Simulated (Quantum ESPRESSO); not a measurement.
**Collinear magnetic orders of Mn3GaC with Quantum ESPRESSO**

Aim: find out which collinear order of Mn3GaC costs least.

Calculated with Quantum ESPRESSO 7.5; PBE; plane waves with GBRV 1.5 PBE potentials, no spin-orbit coupling.

**1. The structure**

Symmetry: Pm-3m, No. 221, cubic system. The conventional cell has a = 3.896 Å, b = 3.896 Å, c = 3.896 Å, α = 90.00°, β = 90.00°, γ = 90.00°. Nearest to Mn lie 2 C at 1.95 Å and 4 Ga at 2.75 Å and 8 Mn at 2.75 Å. Nearest to Ga lie 12 Mn at 2.75 Å. Nearest to C lie 6 Mn at 1.95 Å. Farther neighbours are not listed.

The cell comes from the Crystallography Open Database.

**2. Run 1 (ferro +++)**

The signs are those of the starting moments on the seeded atoms, the atoms that are given a moment.

pw.in

```
&CONTROL
  calculation = 'scf'
  prefix = 'pwscf'
  outdir = './tmp'
  pseudo_dir = './pseudo'
  disk_io = 'nowf'
/
&SYSTEM
  ibrav = 0
  celldm(1) = 8
  nat = 5
  ntyp = 3
  ecutwfc = 40
  ecutrho = 280
  nbnd = 50
  occupations = 'smearing'
  smearing = 'fd'
  degauss = 0.00367493
  nspin = 2
  starting_magnetization(1) = 0.2333
  starting_magnetization(2) = 0
  starting_magnetization(3) = 0
/
&ELECTRONS
  conv_thr = 1d-08
  electron_maxstep = 150
  mixing_beta = 0.3
/
ATOMIC_SPECIES
Mn     54.9380 mn_pbe_v1.5.uspp.F.UPF
Ga     69.7230 ga_pbe_v1.4.uspp.F.UPF
C      12.0110 c_pbe_v1.2.uspp.F.UPF
CELL_PARAMETERS alat
   0.9202966226928    0.0000000000000    0.0000000000000
   0.0000000000000    0.9202966226928    0.0000000000000
   0.0000000000000    0.0000000000000    0.9202966226928
ATOMIC_POSITIONS crystal
Mn      0.0000000000    0.5000000000    0.5000000000
Mn      0.5000000000    0.0000000000    0.5000000000
Mn      0.5000000000    0.5000000000    0.0000000000
Ga      0.0000000000    0.0000000000    0.0000000000
C       0.5000000000    0.5000000000    0.5000000000
K_POINTS automatic
8 8 8 0 0 0
```

Run with:

```console
$ OMP_NUM_THREADS=1 mpirun -n 4 pw.x -nk 4 -in pw.in > pw.out
```

The log of the run:

```text
Program PWSCF v.7.5 starts

     Message from routine setup:
     using ibrav=0 with symmetry is DISCOURAGED, use correct ibrav instead

     K-points division:     npool     =       4
     Subspace diagonalization in iterative solution of the eigenvalue problem:

     G-vector sticks info
     --------------------
     sticks:   dense  smooth     PW     G-vecs:    dense   smooth      PW
     Sum        1201     681    221                31463    13613    2373

     Using Slab Decomposition

     bravais-lattice index     =            0
     lattice parameter (alat)  =       8.0000  a.u.
     unit-cell volume          =     399.0740 (a.u.)^3
     number of atoms/cell      =            5
     number of atomic types    =            3
     number of electrons       =        68.00
     number of Kohn-Sham states=           50
     kinetic-energy cutoff     =      40.0000  Ry
     charge density cutoff     =     280.0000  Ry
     scf convergence threshold =      1.0E-08
     mixing beta               =       0.3000
     number of iterations used =            8  plain     mixing
     Exchange-correlation= SLA  PW   PBE  PBE
                           (   1   4   3   4   0   0   0)

     celldm(1)=   8.000000  celldm(2)=   0.000000  celldm(3)=   0.000000
     celldm(4)=   0.000000  celldm(5)=   0.000000  celldm(6)=   0.000000

     crystal axes: (cart. coord. in units of alat)
               a(1) = (   0.920297   0.000000   0.000000 )
               a(2) = (   0.000000   0.920297   0.000000 )
               a(3) = (   0.000000   0.000000   0.920297 )

     reciprocal axes: (cart. coord. in units 2 pi/alat)
               b(1) = (  1.086606  0.000000  0.000000 )
               b(2) = (  0.000000  1.086606  0.000000 )
               b(3) = (  0.000000  0.000000  1.086606 )

     PseudoPot. # 1 for Mn read from file:
     mn_pbe_v1.5.uspp.F.UPF
     Pseudo is Ultrasoft + core correction, Zval = 15.0
     Generated by new atomic code, or converted to UPF format
     Using radial grid of  859 points,  6 beta functions with:
                l(1) =   0
                l(2) =   0
                l(3) =   1
                l(4) =   1
                l(5) =   2
                l(6) =   2
     Q(r) pseudized with  8 coefficients,  rinner =    0.950   0.950   0.950
                                                       0.950   0.950

     PseudoPot. # 2 for Ga read from file:
     ga_pbe_v1.4.uspp.F.UPF
     Pseudo is Ultrasoft + core correction, Zval = 19.0
     Generated by new atomic code, or converted to UPF format
     Using radial grid of  871 points,  6 beta functions with:
                l(1) =   0
                l(2) =   0
                l(3) =   1
                l(4) =   1
                l(5) =   2
                l(6) =   2
     Q(r) pseudized with  8 coefficients,  rinner =    1.250   1.250   1.250
                                                       1.250   1.250

     PseudoPot. # 3 for C  read from file:
     c_pbe_v1.2.uspp.F.UPF
     Pseudo is Ultrasoft + core correction, Zval =  4.0
     Generated by new atomic code, or converted to UPF format
     Using radial grid of  721 points,  4 beta functions with:
                l(1) =   0
                l(2) =   0
                l(3) =   1
                l(4) =   1
     Q(r) pseudized with  8 coefficients,  rinner =    1.100   1.100   1.100

     atomic species   valence    mass     pseudopotential
     Mn               15.00    54.93800     Mn( 1.00)
     Ga               19.00    69.72300     Ga( 1.00)
     C                 4.00    12.01100     C ( 1.00)

     Starting magnetic structure
     atomic species   magnetization
     Mn              0.233
     Ga              0.000
     C               0.000

     48 Sym. Ops., with inversion, found

   Cartesian axes

     site n.     atom                  positions (alat units)
         1        Mn     tau(   1) = (   0.0000000   0.4601483   0.4601483  )
         2        Mn     tau(   2) = (   0.4601483   0.0000000   0.4601483  )
         3        Mn     tau(   3) = (   0.4601483   0.4601483   0.0000000  )
         4        Ga     tau(   4) = (   0.0000000   0.0000000   0.0000000  )
         5        C      tau(   5) = (   0.4601483   0.4601483   0.4601483  )

     number of k points=    35  Fermi-Dirac smearing, width (Ry)=  0.0037
                       cart. coord. in units 2pi/alat
        k(    1) = (   0.0000000   0.0000000   0.0000000), wk =   0.0019531
        k(    2) = (   0.0000000   0.0000000   0.1358258), wk =   0.0117188
        k(    3) = (   0.0000000   0.0000000   0.2716515), wk =   0.0117188
        k(    4) = (   0.0000000   0.0000000   0.4074773), wk =   0.0117188
        k(    5) = (   0.0000000   0.0000000  -0.5433031), wk =   0.0058594
        [... 30 further k-points ...]

     Dense  grid:    31463 G-vectors     FFT dimensions: (  40,  40,  40)

     Smooth grid:    13613 G-vectors     FFT dimensions: (  30,  30,  30)

     Check: negative core charge=   -0.000054
     Generating pointlists ...
     new r_m :   0.1898 (alat units)  1.5185 (a.u.) for type    1
     new r_m :   0.2684 (alat units)  2.1475 (a.u.) for type    2
     new r_m :   0.1898 (alat units)  1.5185 (a.u.) for type    3

     Initial potential from superposition of free atoms

     starting charge      65.4997, renormalised to      68.0000
     Starting wfcs are   55 randomized atomic wfcs

     Self-consistent Calculation

     iteration #  1     ecut=    40.00 Ry     beta= 0.30
     Davidson diagonalization with overlap
     ethr =  1.00E-02,  avg # of iterations =  3.3

     total energy              =   -1058.44343267 Ry
     estimated scf accuracy    <       9.54544003 Ry

     total magnetization       =     5.54 Bohr mag/cell
     absolute magnetization    =     5.95 Bohr mag/cell

     iteration #  2     ecut=    40.00 Ry     beta= 0.30
     Davidson diagonalization with overlap
     ethr =  1.00E-02,  avg # of iterations =  2.0

     total energy              =   -1060.37283438 Ry
     estimated scf accuracy    <       0.50635854 Ry

     total magnetization       =     7.47 Bohr mag/cell
     absolute magnetization    =     8.18 Bohr mag/cell

     iteration #  3     ecut=    40.00 Ry     beta= 0.30
     Davidson diagonalization with overlap
     ethr =  7.45E-04,  avg # of iterations =  2.5

     total energy              =   -1060.46967586 Ry
     estimated scf accuracy    <       0.07158554 Ry

     total magnetization       =     7.07 Bohr mag/cell
     absolute magnetization    =     7.81 Bohr mag/cell

     [... further iterations left out ...]

     iteration # 11     ecut=    40.00 Ry     beta= 0.30
     Davidson diagonalization with overlap
     ethr =  1.86E-08,  avg # of iterations =  2.1

     total energy              =   -1060.49017318 Ry
     estimated scf accuracy    <       0.00000037 Ry

     total magnetization       =     5.92 Bohr mag/cell
     absolute magnetization    =     6.74 Bohr mag/cell

     iteration # 12     ecut=    40.00 Ry     beta= 0.30
     Davidson diagonalization with overlap
     ethr =  5.48E-10,  avg # of iterations =  2.8

     total energy              =   -1060.49017351 Ry
     estimated scf accuracy    <       0.00000103 Ry

     total magnetization       =     5.92 Bohr mag/cell
     absolute magnetization    =     6.74 Bohr mag/cell

     iteration # 13     ecut=    40.00 Ry     beta= 0.30
     Davidson diagonalization with overlap
     ethr =  5.48E-10,  avg # of iterations =  1.6

     total energy              =   -1060.49017399 Ry
     estimated scf accuracy    <       0.00000002 Ry

     total magnetization       =     5.91 Bohr mag/cell
     absolute magnetization    =     6.73 Bohr mag/cell

     iteration # 14     ecut=    40.00 Ry     beta= 0.30
     Davidson diagonalization with overlap
     ethr =  3.22E-11,  avg # of iterations =  2.4

     Magnetic moment per site  (integrated on atomic sphere of radius R)
     atom   1 (R=0.190)  charge= 12.0199  magn=  1.8246
     atom   2 (R=0.190)  charge= 12.0199  magn=  1.8246
     atom   3 (R=0.190)  charge= 12.0199  magn=  1.8246
     atom   4 (R=0.268)  charge= 17.6230  magn= -0.1270
     atom   5 (R=0.190)  charge=  3.0713  magn= -0.1723

     End of self-consistent calculation

     [... lines left out ...]
     the Fermi energy is    15.9275 ev

!    total energy              =   -1060.49017408 Ry
     estimated scf accuracy    <          5.8E-09 Ry
     smearing contrib. (-TS)   =      -0.00323455 Ry
     internal energy E=F+TS    =   -1060.48693953 Ry

     The total energy is F=E-TS. E is the sum of the following terms:
     one-electron contribution =    -591.91031786 Ry
     hartree contribution      =     332.14488350 Ry
     xc contribution           =    -131.94491039 Ry
     ewald contribution        =    -668.77659479 Ry

     total magnetization       =     5.91 Bohr mag/cell
     absolute magnetization    =     6.73 Bohr mag/cell

     convergence has been achieved in  14 iterations

=------------------------------------------------------------------------------=
   JOB DONE.
=------------------------------------------------------------------------------=
```

The job ended after 59 s (4 MPI ranks of Arm Neoverse N1, shared host; peak memory 0.45 GiB; 3.9 min of CPU time).

Spin moment in the atom's sphere by atom:

```tsv
atom	spin moment in the atom's sphere (μB)
Mn1	1.82
Mn2	1.82
Mn3	1.82
Ga4	-0.13
C5	-0.17
```

This step gave:

```yaml
smearing_term_ts: 0.04401 eV
magnetization: 5.909 μB
absolute_magnetization: 6.732 μB
final_state: ferromagnetic
```

**3. Run 2 (antiferro q=(0,0,1/2) +−+−+−)**

The cell is doubled to 10 atoms to hold this order. The wavevector q is in fractions of the reciprocal vectors of the crystal's primitive cell, as the cells of these inputs are built from it; moments change sign between cells as cos(2π q·R).

pw.in

```
&CONTROL
  calculation = 'scf'
  prefix = 'pwscf'
  outdir = './tmp'
  pseudo_dir = './pseudo'
  disk_io = 'nowf'
/
&SYSTEM
  ibrav = 0
  celldm(1) = 8
  nat = 10
  ntyp = 4
  ecutwfc = 40
  ecutrho = 280
  nbnd = 84
  occupations = 'smearing'
  smearing = 'fd'
  degauss = 0.00367493
  nspin = 2
  starting_magnetization(1) = 0.2333
  starting_magnetization(2) = -0.2333
  starting_magnetization(3) = 0
  starting_magnetization(4) = 0
/
&ELECTRONS
  conv_thr = 2d-08
  electron_maxstep = 150
  mixing_beta = 0.3
/
ATOMIC_SPECIES
Mn1    54.9380 mn_pbe_v1.5.uspp.F.UPF
Mn2    54.9380 mn_pbe_v1.5.uspp.F.UPF
Ga     69.7230 ga_pbe_v1.4.uspp.F.UPF
C      12.0110 c_pbe_v1.2.uspp.F.UPF
CELL_PARAMETERS alat
   0.9202966226928    0.0000000000000    0.0000000000000
   0.0000000000000    0.9202966226928    0.0000000000000
   0.0000000000000    0.0000000000000    1.8405932453855
ATOMIC_POSITIONS crystal
Mn1     0.0000000000    0.5000000000    0.2500000000
Mn2     0.0000000000    0.5000000000    0.7500000000
Mn1     0.5000000000    0.0000000000    0.2500000000
Mn2     0.5000000000    0.0000000000    0.7500000000
Mn1     0.5000000000    0.5000000000    0.0000000000
Mn2     0.5000000000    0.5000000000    0.5000000000
Ga      0.0000000000    0.0000000000    0.0000000000
Ga      0.0000000000    0.0000000000    0.5000000000
C       0.5000000000    0.5000000000    0.2500000000
C       0.5000000000    0.5000000000    0.7500000000
K_POINTS automatic
8 8 4 0 0 0
```

The log of the run:

```text
[banner, memory and clock lines left out]
Program PWSCF v.7.5 starts

     Message from routine setup:
     using ibrav=0 with symmetry is DISCOURAGED, use correct ibrav instead

     bravais-lattice index     =            0
     lattice parameter (alat)  =       8.0000  a.u.
     unit-cell volume          =     798.1480 (a.u.)^3
     number of atoms/cell      =           10
     number of atomic types    =            4
     number of electrons       =       136.00
     number of Kohn-Sham states=           84
     kinetic-energy cutoff     =      40.0000  Ry
     charge density cutoff     =     280.0000  Ry
     scf convergence threshold =      2.0E-08
     mixing beta               =       0.3000
     number of iterations used =            8  plain     mixing
     Exchange-correlation= SLA  PW   PBE  PBE
                           (   1   4   3   4   0   0   0)

     celldm(1)=   8.000000  celldm(2)=   0.000000  celldm(3)=   0.000000
     celldm(4)=   0.000000  celldm(5)=   0.000000  celldm(6)=   0.000000

     crystal axes: (cart. coord. in units of alat)
               a(1) = (   0.920297   0.000000   0.000000 )
               a(2) = (   0.000000   0.920297   0.000000 )
               a(3) = (   0.000000   0.000000   1.840593 )

     reciprocal axes: (cart. coord. in units 2 pi/alat)
               b(1) = (  1.086606  0.000000  0.000000 )
               b(2) = (  0.000000  1.086606  0.000000 )
               b(3) = (  0.000000  0.000000  0.543303 )

     PseudoPot. # 1 for Mn read from file:
     mn_pbe_v1.5.uspp.F.UPF
     Pseudo is Ultrasoft + core correction, Zval = 15.0

     PseudoPot. # 2 for Mn read from file:
     mn_pbe_v1.5.uspp.F.UPF
     Pseudo is Ultrasoft + core correction, Zval = 15.0

     PseudoPot. # 3 for Ga read from file:
     ga_pbe_v1.4.uspp.F.UPF
     Pseudo is Ultrasoft + core correction, Zval = 19.0

     PseudoPot. # 4 for C  read from file:
     c_pbe_v1.2.uspp.F.UPF
     Pseudo is Ultrasoft + core correction, Zval =  4.0

     atomic species   valence    mass     pseudopotential
     Mn1              15.00    54.93800     Mn( 1.00)
     Mn2              15.00    54.93800     Mn( 1.00)
     Ga               19.00    69.72300     Ga( 1.00)
     C                 4.00    12.01100     C ( 1.00)

     Starting magnetic structure
     atomic species   magnetization
     Mn1             0.233
     Mn2            -0.233
     Ga              0.000
     C               0.000

      8 Sym. Ops. (no inversion) found

   Cartesian axes

     site n.     atom                  positions (alat units)
         1        Mn1    tau(   1) = (   0.0000000   0.4601483   0.4601483  )
         2        Mn2    tau(   2) = (   0.0000000   0.4601483   1.3804449  )
         3        Mn1    tau(   3) = (   0.4601483   0.0000000   0.4601483  )
         4        Mn2    tau(   4) = (   0.4601483   0.0000000   1.3804449  )
         5        Mn1    tau(   5) = (   0.4601483   0.4601483   0.0000000  )
         6        Mn2    tau(   6) = (   0.4601483   0.4601483   0.9202966  )
         7        Ga     tau(   7) = (   0.0000000   0.0000000   0.0000000  )
         8        Ga     tau(   8) = (   0.0000000   0.0000000   0.9202966  )
         9        C      tau(   9) = (   0.4601483   0.4601483   0.4601483  )
        10        C      tau(  10) = (   0.4601483   0.4601483   1.3804449  )

     number of k points=    45  Fermi-Dirac smearing, width (Ry)=  0.0037
                       cart. coord. in units 2pi/alat
        k(    1) = (   0.0000000   0.0000000   0.0000000), wk =   0.0039062
        k(    2) = (   0.0000000   0.0000000   0.1358258), wk =   0.0078125
        k(    3) = (   0.0000000   0.0000000  -0.2716515), wk =   0.0039062
        k(    4) = (   0.0000000   0.1358258   0.0000000), wk =   0.0156250
        k(    5) = (   0.0000000   0.1358258   0.1358258), wk =   0.0312500
        [... 40 further k-points ...]

     Dense  grid:    63087 G-vectors     FFT dimensions: (  40,  40,  80)

     Smooth grid:    27211 G-vectors     FFT dimensions: (  30,  30,  60)

     Check: negative core charge=   -0.000054
     Generating pointlists ...
     new r_m :   0.1898 (alat units)  1.5185 (a.u.) for type    1
     new r_m :   0.1898 (alat units)  1.5185 (a.u.) for type    2
     new r_m :   0.2684 (alat units)  2.1475 (a.u.) for type    3
     new r_m :   0.1898 (alat units)  1.5185 (a.u.) for type    4

     Initial potential from superposition of free atoms

     starting charge     130.9994, renormalised to     136.0000
     Starting wfcs are  110 randomized atomic wfcs

     Self-consistent Calculation

     iteration #  1     ecut=    40.00 Ry     beta= 0.30
     Davidson diagonalization with overlap
     ethr =  1.00E-02,  avg # of iterations =  2.2

     total energy              =   -2117.10591946 Ry
     estimated scf accuracy    <      18.57457197 Ry

     total magnetization       =    -0.00 Bohr mag/cell
     absolute magnetization    =    13.08 Bohr mag/cell

     iteration #  2     ecut=    40.00 Ry     beta= 0.30
     Davidson diagonalization with overlap
     ethr =  1.00E-02,  avg # of iterations =  2.1

     total energy              =   -2120.81669730 Ry
     estimated scf accuracy    <       0.53268030 Ry

     total magnetization       =     0.00 Bohr mag/cell
     absolute magnetization    =    17.03 Bohr mag/cell

     [... further iterations left out ...]

     iteration # 26     ecut=    40.00 Ry     beta= 0.30
     Davidson diagonalization with overlap
     ethr =  1.40E-10,  avg # of iterations =  2.0

     total energy              =   -2120.97672380 Ry
     estimated scf accuracy    <       0.00000003 Ry

     total magnetization       =     0.00 Bohr mag/cell
     absolute magnetization    =    13.18 Bohr mag/cell

     iteration # 27     ecut=    40.00 Ry     beta= 0.30
     Davidson diagonalization with overlap
     ethr =  2.51E-11,  avg # of iterations =  4.4

     Magnetic moment per site  (integrated on atomic sphere of radius R)
     atom   1 (R=0.190)  charge= 12.0121  magn=  1.7268
     atom   2 (R=0.190)  charge= 12.0121  magn= -1.7266
     atom   3 (R=0.190)  charge= 12.0121  magn=  1.7268
     atom   4 (R=0.190)  charge= 12.0121  magn= -1.7266
     atom   5 (R=0.190)  charge= 12.0115  magn=  1.9440
     atom   6 (R=0.190)  charge= 12.0115  magn= -1.9437
     atom   7 (R=0.268)  charge= 17.6294  magn= -0.0324
     atom   8 (R=0.268)  charge= 17.6294  magn=  0.0324
     atom   9 (R=0.190)  charge=  3.0798  magn= -0.0924
     atom  10 (R=0.190)  charge=  3.0798  magn=  0.0924

     End of self-consistent calculation

     [... lines left out ...]
     the Fermi energy is    15.8420 ev

!    total energy              =   -2120.97672387 Ry
     estimated scf accuracy    <       0.00000001 Ry
     smearing contrib. (-TS)   =      -0.00655647 Ry
     internal energy E=F+TS    =   -2120.97016739 Ry

     The total energy is F=E-TS. E is the sum of the following terms:
     one-electron contribution =   -1183.53645341 Ry
     hartree contribution      =     663.96432861 Ry
     xc contribution           =    -263.84485302 Ry
     ewald contribution        =   -1337.55318958 Ry

     total magnetization       =     0.00 Bohr mag/cell
     absolute magnetization    =    13.18 Bohr mag/cell

     convergence has been achieved in  27 iterations
```

The job ended after 10 min (4 MPI ranks; peak memory 1 GiB).

Spin moment in the atom's sphere by atom:

```tsv
atom	spin moment in the atom's sphere (μB)
Mn1	1.73
Mn2	-1.73
Mn3	1.73
Mn4	-1.73
Mn5	1.94
Mn6	-1.94
Ga7	-0.03
Ga8	0.03
C9	-0.09
C10	0.09
```

Read from the output:

* smearing term TS: 0.08921 eV
* magnetization: 0 μB
* absolute magnetization: 13.18 μB
* final state: antiferromagnetic

(Part 1 of 2 ends here.)

[Logs and program files are shortened in this print: banners, set-up blocks, solver, clock and traceback lines can be left out without a mark of their own.]

[Logs are printed without paths, hosts, clocks, repeated set-up lines and the standing remarks that a program may print on its own settings, such as how far it seeks lower states.]

[Hosts, paths, dates, database ids (printed as entryN), source tags and the programs' standing remarks are cut or masked in the printed files.]

[Where a cell is said to come from a database of computed structures, the database is the Materials Project.]
